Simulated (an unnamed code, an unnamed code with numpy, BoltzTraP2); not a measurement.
# VO: Seebeck coefficient, 300 K against p-type doping, fitted and tested on a withheld row

System: VO, 2 V and 2 O in the cell, space group R-3m. Cell as run: a = 5.049, b = 5.049, c = 5.049 Å, angles 36.3, 36.3, 36.3°, 4 atoms. From the study “Band extrema and thermoelectric coefficients of VO”.

Method: DFT PBEsol+U, scalar-relativistic, plane waves, PAW (unnamed code). Settings shared by all rows: cutoff 420 eV, Gaussian occupations. Semilocal functionals usually give gaps that are too small, and light masses that are too light along with them.

Boltzmann transport in rigid bands with a constant relaxation time, without phonon drag. Mean of the diagonal.

Computed values, one withheld:

```csv
p-type doping (cm⁻³),"Seebeck coefficient, 300 K (μV/K)"
1.000e17,1102.6
1.000e18,904.1
3.000e18,809.5
1.000e19,705.7
3.000e19,611.1
1.000e20,?
3.000e20,413.2
1.000e21,310.8
```

Q: Fit the rows given and predict the Seebeck coefficient, 300 K at p-type doping = 1.000e20 cm⁻³.

**Law.** For a non-degenerate semiconductor the Seebeck coefficient moves by (k/e) ln 10 = 198 μV/K for each decade of carriers, a straight line in log10 n. Only rows with |S| over 200 μV/K (a picked bound, near the onset of degeneracy) and past any maximum of |S| are used. In symbols, S = c0 + c1 log10 n, with Seebeck coefficient, 300 K in μV/K.

**Fit.** Least squares on 7 rows: the means are 19.0616 for log10 n and 693.857 for the value; the sums about the means are Sxx = 11.656 and Sxy = -2308.33. So c1 = Sxy/Sxx = -198.037 and c0 = 693.857 − c1 × 19.0616 = 4468.75.

```csv
p-type doping (cm⁻³),log10 n,computed,fit,computed − fit
1.000e17,17,1102.6,1102.12,0.48
1.000e18,18,904.1,904.08,0.02
3.000e18,18.477,809.5,809.62,-0.12
1.000e19,19,705.7,706.05,-0.35
3.000e19,19.477,611.1,611.58,-0.48
3.000e20,20.477,413.2,413.55,-0.35
1.000e21,21,310.8,309.97,0.83
```

The slope is -198 μV/K a decade, 100 % of the non-degenerate 198.

**Prediction.** At p-type doping = 1.000e20 cm⁻³, log10 n = 20, so the law predicts 508.01 μV/K. The computed value is 507.5 μV/K, 0.51 below the prediction (0.1 % of it). The row lies between fitted rows, so this is an interpolation. The miss is about equal to the rms residual of the fit, 0.45.

Measured cost of this study's runs, whether or not they are used above (unnamed code, PBEsol+U, spin-polarised, VO, 4 atoms, cutoff 420 eV), all on 2 threads of AMD EPYC 9R45 (Zen 5), shared host:

| run | k-mesh | dense mesh | runs | wall time |
| --- | --- | --- | --- | --- |
| SCF | 6×6×6 | – | 1 | 1.4 s |
| cell relaxation | 12×12×12 | – | 2 | 17 to 36 s each |
| SCF | 12×12×12 | – | 1 | 14 s |
| SCF, dense-mesh levels and bands, from a saved state | 12×12×12 | 18×18×18 | 1 | 9.8 s |
| SCF and states at listed k-points, from a saved state | 12×12×12 | – | 3 | 3.5 to 5.8 s each |

[Launcher and loader lines and one remark on files are left out of these logs.]

[Logs are printed without paths, hosts, clocks, repeated set-up lines and the standing remarks that a program may print on its own settings, such as how far it seeks lower states.]

[Hosts, paths, dates, database ids (printed as entryN), source tags and the programs' standing remarks are cut or masked in the printed files.]
